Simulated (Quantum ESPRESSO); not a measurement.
# Carriers in SiO2, part 2 of 8

How do electrons and holes move in SiO2? Find the band edges, their curvature and the transport coefficients against doping.

Quantum ESPRESSO 7.5; DFT PBEsol, scalar-relativistic, plane waves, GBRV ultrasoft pseudopotentials.

So far, gap on the ground-state mesh (eV): step 2 (a first look on a coarse mesh) 5.28.

### 3. Relaxing the structure

Gaps and masses hang on the geometry, which is therefore relaxed at this level first.

Input file relax.in:

```
&CONTROL
  calculation   = 'vc-relax'
  prefix        = 'x'
  outdir        = './tmp'
  pseudo_dir    = './pseudo'
  tprnfor       = .true.
  tstress       = .true.
  forc_conv_thr = 2.0d-05
  etot_conv_thr = 1.0d-07
  nstep         = 40
/
&SYSTEM
  ibrav       = 0
  nat         = 12
  ntyp        = 2
  ecutwfc     = 45.0
  ecutrho     = 270.0
  occupations = 'fixed'
  nbnd        = 34
/
&ELECTRONS
  conv_thr         = 1.0d-11
  mixing_beta      = 0.7
  electron_maxstep = 100
/
&IONS
/
&CELL
  press_conv_thr = 0.1
/
ATOMIC_SPECIES
 Si     28.0850  Si.upf
 O      15.9990  O.upf
CELL_PARAMETERS angstrom
     4.114123000    0.000000000    0.000000000
     0.000000000    5.081248000    0.000000000
     0.000000000    0.000000000    4.527163000
ATOMIC_POSITIONS crystal
 Si     0.500000000   0.347689000   0.750000000
 Si     0.000000000   0.152311000   0.250000000
 Si     0.500000000   0.652311000   0.250000000
 Si     0.000000000   0.847689000   0.750000000
 O      0.269101000   0.617578000   0.579969000
 O      0.769101000   0.882422000   0.420031000
 O      0.230899000   0.882422000   0.079969000
 O      0.730899000   0.617578000   0.920031000
 O      0.269101000   0.382422000   0.079969000
 O      0.769101000   0.117578000   0.920031000
 O      0.230899000   0.117578000   0.579969000
 O      0.730899000   0.382422000   0.420031000
K_POINTS automatic
 6 4 4 0 0 0
```

On the command line:

```
$ OMP_NUM_THREADS=1 mpirun -n 8 pw.x -nk 8 -in relax.in > relax.out
```

Log:

```text
[banner, memory and clock lines left out]
Program PWSCF v.7.5

     Message from routine setup:
     using ibrav=0 with symmetry is DISCOURAGED, use correct ibrav instead

     G-vector sticks info

     bravais-lattice index     =            0
     lattice parameter (alat)  =       7.7746  a.u.
     unit-cell volume          =     638.6610 (a.u.)^3
     number of atoms/cell      =           12
     number of atomic types    =            2
     number of electrons       =        64.00
     number of Kohn-Sham states=           34
     kinetic-energy cutoff     =      45.0000  Ry
     charge density cutoff     =     270.0000  Ry
     scf convergence threshold =      1.0E-11
     mixing beta               =       0.7000
     number of iterations used =            8  plain     mixing
     energy convergence thresh.=      1.0E-07
     force convergence thresh. =      2.0E-05
     press convergence thresh. =      1.0E-01
     Exchange-correlation= SLA  PW   PSX  PSC
                           (   1   4  10   8   0   0   0)
     nstep                     =           40

     celldm(1)=   7.774566  celldm(2)=   0.000000  celldm(3)=   0.000000
     celldm(4)=   0.000000  celldm(5)=   0.000000  celldm(6)=   0.000000

     crystal axes: (cart. coord. in units of alat)
               a(1) = (   1.000000   0.000000   0.000000 )
               a(2) = (   0.000000   1.235074   0.000000 )
               a(3) = (   0.000000   0.000000   1.100396 )

     reciprocal axes: (cart. coord. in units 2 pi/alat)
               b(1) = (  1.000000  0.000000  0.000000 )
               b(2) = (  0.000000  0.809668  0.000000 )
               b(3) = (  0.000000  0.000000  0.908764 )

     PseudoPot. # 1 for Si read from file:
     ./pseudo/Si.upf
     Pseudo is Ultrasoft + core correction, Zval =  4.0
     Using radial grid of  899 points,  6 beta functions with:
                l(1) =   0
                l(2) =   0
                l(3) =   1
                l(4) =   1
                l(5) =   2
                l(6) =   2
     Q(r) pseudized with  8 coefficients,  rinner =    0.900   0.900   0.900
                                                       0.900   0.900

     PseudoPot. # 2 for O  read from file:
     ./pseudo/O.upf
     Pseudo is Ultrasoft + core correction, Zval =  6.0
     Using radial grid of  737 points,  5 beta functions with:
                l(1) =   0
                l(2) =   0
                l(3) =   1
                l(4) =   1
                l(5) =   2
     Q(r) pseudized with  8 coefficients,  rinner =    0.900   0.900   0.900
                                                       0.900   0.900

     atomic species   valence    mass     pseudopotential
     Si                4.00    28.08500     Si( 1.00)
     O                 6.00    15.99900     O ( 1.00)

      8 Sym. Ops., with inversion, found ( 6 have fractional translation)

   Cartesian axes

     site n.     atom                  positions (alat units)
         1        Si     tau(   1) = (   0.5000000   0.4294218   0.8252967  )
         2        Si     tau(   2) = (   0.0000000   0.1881154   0.2750989  )
         3        Si     tau(   3) = (   0.5000000   0.8056526   0.2750989  )
         4        Si     tau(   4) = (   0.0000000   1.0469590   0.8252967  )
         5        O      tau(   5) = (   0.2691010   0.7627548   0.6381954  )
         6        O      tau(   6) = (   0.7691010   1.0898568   0.4622003  )
         7        O      tau(   7) = (   0.2308990   1.0898568   0.0879975  )
         8        O      tau(   8) = (   0.7308990   0.7627548   1.0123981  )
         9        O      tau(   9) = (   0.2691010   0.4723196   0.0879975  )
        10        O      tau(  10) = (   0.7691010   0.1452176   1.0123981  )
        11        O      tau(  11) = (   0.2308990   0.1452176   0.6381954  )
        12        O      tau(  12) = (   0.7308990   0.4723196   0.4622003  )

     number of k points=    36
                       cart. coord. in units 2pi/alat
        k(    1) = (   0.0000000   0.0000000   0.0000000), wk =   0.0208333
        k(    2) = (   0.0000000   0.0000000   0.2271910), wk =   0.0416667
        k(    3) = (   0.0000000   0.0000000  -0.4543820), wk =   0.0208333
        k(    4) = (   0.0000000   0.2024170   0.0000000), wk =   0.0416667
        k(    5) = (   0.0000000   0.2024170   0.2271910), wk =   0.0833333
        k(    6) = (   0.0000000   0.2024170  -0.4543820), wk =   0.0416667
        k(    7) = (   0.0000000  -0.4048339   0.0000000), wk =   0.0208333
        k(    8) = (   0.0000000  -0.4048339   0.2271910), wk =   0.0416667
        k(    9) = (   0.0000000  -0.4048339  -0.4543820), wk =   0.0208333
        k(   10) = (   0.1666667   0.0000000   0.0000000), wk =   0.0416667
        k(   11) = (   0.1666667   0.0000000   0.2271910), wk =   0.0833333
        k(   12) = (   0.1666667   0.0000000  -0.4543820), wk =   0.0416667
        k(   13) = (   0.1666667   0.2024170   0.0000000), wk =   0.0833333
        k(   14) = (   0.1666667   0.2024170   0.2271910), wk =   0.1666667
        k(   15) = (   0.1666667   0.2024170  -0.4543820), wk =   0.0833333
        k(   16) = (   0.1666667  -0.4048339   0.0000000), wk =   0.0416667
[...]
Dense  grid:    47859 G-vectors     FFT dimensions: (  48,  54,  48)

     Smooth grid:    26057 G-vectors     FFT dimensions: (  36,  48,  40)

     Check: negative core charge=   -0.000002

     Initial potential from superposition of free atoms

     starting charge      63.9974, renormalised to      64.0000
     Starting wfcs are   48 randomized atomic wfcs

     per-process dynamical memory:    54.6 Mb

     Self-consistent Calculation

     iteration #  1     ecut=    45.00 Ry     beta= 0.70
     Davidson diagonalization with overlap
     ethr =  1.00E-02,  avg # of iterations =  2.1

     total energy              =    -296.40885473 Ry
     estimated scf accuracy    <       2.14950776 Ry

     iteration #  2     ecut=    45.00 Ry     beta= 0.70
     Davidson diagonalization with overlap
     ethr =  3.36E-03,  avg # of iterations =  2.0

     total energy              =    -297.14959413 Ry
     estimated scf accuracy    <       1.04364056 Ry

     iteration #  3     ecut=    45.00 Ry     beta= 0.70
     Davidson diagonalization with overlap
     ethr =  1.63E-03,  avg # of iterations =  2.0

     total energy              =    -297.28410010 Ry
     estimated scf accuracy    <       0.01919747 Ry

     iteration #  4     ecut=    45.00 Ry     beta= 0.70
     Davidson diagonalization with overlap
     ethr =  3.00E-05,  avg # of iterations =  3.8

     total energy              =    -297.29291121 Ry
[...]
k(   35) = (  -0.5038699  -0.4079507   0.2287099), wk =   0.0416667
        k(   36) = (  -0.5038699  -0.4079507  -0.4574197), wk =   0.0208333

     Dense  grid:    46725 G-vectors     FFT dimensions: (  48,  50,  48)

     Smooth grid:    25513 G-vectors     FFT dimensions: (  36,  48,  40)

     Check: negative core charge=   -0.000002

     Initial potential from superposition of free atoms

     starting charge      63.9974, renormalised to      64.0000
     Starting wfcs are   48 randomized atomic wfcs

     per-process dynamical memory:    57.9 Mb

     Self-consistent Calculation

[...]
c_bands:  1 eigenvalues not converged
[...]
total energy              =    -297.29771056 Ry
[...]
iteration #  7     ecut=    45.00 Ry     beta= 0.70
     Davidson diagonalization with overlap
     ethr =  1.14E-08,  avg # of iterations =  4.0

     total energy              =    -297.29771530 Ry
     estimated scf accuracy    <       0.00000618 Ry

     iteration #  8     ecut=    45.00 Ry     beta= 0.70
     Davidson diagonalization with overlap
     ethr =  9.66E-09,  avg # of iterations =  2.0

     total energy              =    -297.29771744 Ry
     estimated scf accuracy    <       0.00000143 Ry

     iteration #  9     ecut=    45.00 Ry     beta= 0.70
     Davidson diagonalization with overlap
     ethr =  2.24E-09,  avg # of iterations =  1.2

     total energy              =    -297.29771739 Ry
     estimated scf accuracy    <       0.00000026 Ry

     iteration # 10     ecut=    45.00 Ry     beta= 0.70
     Davidson diagonalization with overlap
     ethr =  4.07E-10,  avg # of iterations =  2.0

     total energy              =    -297.29771745 Ry
     estimated scf accuracy    <          7.0E-10 Ry

     iteration # 11     ecut=    45.00 Ry     beta= 0.70
     Davidson diagonalization with overlap
     ethr =  1.10E-12,  avg # of iterations =  5.7

     total energy              =    -297.29771745 Ry
     estimated scf accuracy    <          1.1E-10 Ry

     iteration # 12     ecut=    45.00 Ry     beta= 0.70
     Davidson diagonalization with overlap
     ethr =  1.71E-13,  avg # of iterations =  1.8

     total energy              =    -297.29771745 Ry
     estimated scf accuracy    <          6.0E-11 Ry

     iteration # 13     ecut=    45.00 Ry     beta= 0.70
     Davidson diagonalization with overlap
     ethr =  1.00E-13,  avg # of iterations =  1.4

     total energy              =    -297.29771745 Ry
     estimated scf accuracy    <          1.2E-11 Ry

     iteration # 14     ecut=    45.00 Ry     beta= 0.70
     Davidson diagonalization with overlap
     ethr =  1.00E-13,  avg # of iterations =  1.1

     End of self-consistent calculation

[...]
k = 0.0000 0.0000-0.4574 (  3190 PWs)   bands (ev):

[...]
k = 0.0000 0.2040-0.4574 (  3186 PWs)   bands (ev):

[...]
k = 0.0000-0.4080 0.0000 (  3176 PWs)   bands (ev):

[...]
k = 0.0000-0.4080 0.2287 (  3180 PWs)   bands (ev):

[...]
k = 0.0000-0.4080-0.4574 (  3180 PWs)   bands (ev):

[...]
k = 0.1680 0.0000 0.0000 (  3177 PWs)   bands (ev):

[...]
k = 0.1680 0.0000 0.2287 (  3183 PWs)   bands (ev):

[...]
k = 0.1680 0.0000-0.4574 (  3186 PWs)   bands (ev):

[...]
k = 0.1680 0.2040 0.0000 (  3179 PWs)   bands (ev):

[...]
k = 0.1680 0.2040 0.2287 (  3190 PWs)   bands (ev):

[...]
k = 0.1680 0.2040-0.4574 (  3172 PWs)   bands (ev):

[...]
k = 0.1680-0.4080 0.0000 (  3184 PWs)   bands (ev):

[...]
k = 0.1680-0.4080 0.2287 (  3190 PWs)   bands (ev):

[...]
k = 0.1680-0.4080-0.4574 (  3200 PWs)   bands (ev):

[...]
k = 0.3359 0.0000 0.0000 (  3180 PWs)   bands (ev):

[...]
k = 0.3359 0.0000 0.2287 (  3188 PWs)   bands (ev):

[...]
k = 0.3359 0.0000-0.4574 (  3190 PWs)   bands (ev):

[...]
k = 0.3359 0.2040 0.0000 (  3180 PWs)   bands (ev):

[...]
k = 0.3359 0.2040 0.2287 (  3182 PWs)   bands (ev):

[...]
k = 0.3359 0.2040-0.4574 (  3180 PWs)   bands (ev):

[...]
k = 0.3359-0.4080 0.0000 (  3176 PWs)   bands (ev):

[...]
k = 0.3359-0.4080 0.2287 (  3190 PWs)   bands (ev):

[...]
k = 0.3359-0.4080-0.4574 (  3188 PWs)   bands (ev):

[...]
k =-0.5039 0.0000 0.0000 (  3204 PWs)   bands (ev):

[...]
k =-0.5039 0.0000 0.2287 (  3182 PWs)   bands (ev):

[...]
17.8360  17.8360

          k =-0.5039 0.0000-0.4574 (  3208 PWs)   bands (ev):

[...]
17.7995  17.7995

          k =-0.5039 0.2040 0.0000 (  3178 PWs)   bands (ev):

[...]
18.1111  18.1111

          k =-0.5039 0.2040 0.2287 (  3176 PWs)   bands (ev):

[...]
17.9762  17.9762

          k =-0.5039 0.2040-0.4574 (  3208 PWs)   bands (ev):

[...]
18.0817  18.0817

          k =-0.5039-0.4080 0.0000 (  3160 PWs)   bands (ev):

[...]
18.2987  18.2987

          k =-0.5039-0.4080 0.2287 (  3180 PWs)   bands (ev):

    -9.9619  -9.9619  -8.7473  -8.7473  -8.4709  -8.4709  -7.6976  -7.6976
     1.3791   1.3791   2.0455   2.0455   3.2871   3.2871   4.0694   4.0694
     5.0125   5.0125   5.5222   5.5222   6.6212   6.6212   7.0639   7.0639
     7.7464   7.7464   8.5642   8.5642   8.7497   8.7497   9.5729   9.5729
    18.1108  18.1108

          k =-0.5039-0.4080-0.4574 (  3216 PWs)   bands (ev):

    -9.2920  -9.2920  -9.2920  -9.2920  -8.2471  -8.2471  -8.2471  -8.2471
     1.8123   1.8123   1.8123   1.8123   3.9725   3.9725   3.9725   3.9725
     5.1005   5.1005   5.1005   5.1005   7.1417   7.1417   7.1417   7.1417
     7.7227   7.7227   7.7227   7.7227   9.1757   9.1757   9.1757   9.1757
    18.3952  18.3952

     highest occupied, lowest unoccupied level (ev):    10.1873   15.8382

!    total energy              =    -297.29771745 Ry
     estimated scf accuracy    <          8.1E-14 Ry

     The total energy is the sum of the following terms:
     one-electron contribution =     -24.72393440 Ry
     hartree contribution      =      62.16660788 Ry
     xc contribution           =     -76.82168177 Ry
     ewald contribution        =    -257.91870916 Ry

     convergence has been achieved in  14 iterations

     Forces acting on atoms (cartesian axes, Ry/au):

[...]
atom    5 type  2   force =    -0.00001556    0.00000041   -0.00001496
     atom    6 type  2   force =    -0.00001556   -0.00000041    0.00001496
     atom    7 type  2   force =     0.00001556   -0.00000041   -0.00001496
     atom    8 type  2   force =     0.00001556    0.00000041    0.00001496
     atom    9 type  2   force =    -0.00001556   -0.00000041   -0.00001496
     atom   10 type  2   force =    -0.00001556    0.00000041    0.00001496
     atom   11 type  2   force =     0.00001556    0.00000041   -0.00001496
     atom   12 type  2   force =     0.00001556   -0.00000041    0.00001496

     Total force =     0.000069     Total SCF correction =     0.000000

     Computing stress (Cartesian axis) and pressure

          total   stress  (Ry/bohr**3)                   (kbar)     P=        0.42
   0.00000297   0.00000000   0.00000000            0.44        0.00        0.00
   0.00000000   0.00000290   0.00000000            0.00        0.43        0.00
   0.00000000   0.00000000   0.00000274            0.00        0.00        0.40

     XML data file, charge density, pseudopotentials, collected wavefunctions
```

It took 2.4 min on 8 MPI ranks of Arm Neoverse V1, shared host; peak memory 0.11 GiB; 19 min of CPU time.

Relaxation path:

```tsv
step	energy less that of the first step (eV)	largest force (eV/Å)	volume (Å³)
1	0.0000	0.0434	94.64
2	-0.0264	0.1522	91.50
3	-0.0424	0.0384	92.66
4	-0.0427	0.0261	92.61
5	-0.0429	0.0120	92.59
6	-0.0429	0.0029	92.57
7	-0.0429	0.0019	92.58
8	-0.0429	0.0007	92.58
9	-0.0429	0.0005	92.58
10	-0.0429	0.0004	92.58
11	-0.0401	0.0006	92.58
```

```tsv
conventional cell, symmetrised	before	after	change
a (Å)	4.114	4.083	-0.8 %
b (Å)	5.081	5.042	-0.8 %
c (Å)	4.527	4.497	-0.7 %
volume (Å³/atom)	7.89	7.71	-2.2 %
```

Numbers from this step:

```
free energy                  : -4044.9415 eV
energy per atom              : -337.0785 eV
volume per atom              : 7.715 Å³
pressure                     : 0.04233 GPa
gap on the ground-state mesh : 5.651 eV
```

The relaxation ends with a largest force of 5.6e-4 eV/Å.

(Part 2 of 8 ends here.)

[Launcher and loader lines and one remark on files are left out of these logs.]

[Logs are printed without paths, hosts, clocks, repeated set-up lines and the standing remarks that a program may print on its own settings, such as how far it seeks lower states.]

[Hosts, paths, dates, database ids (printed as entryN), source tags and the programs' standing remarks are cut or masked in the printed files.]
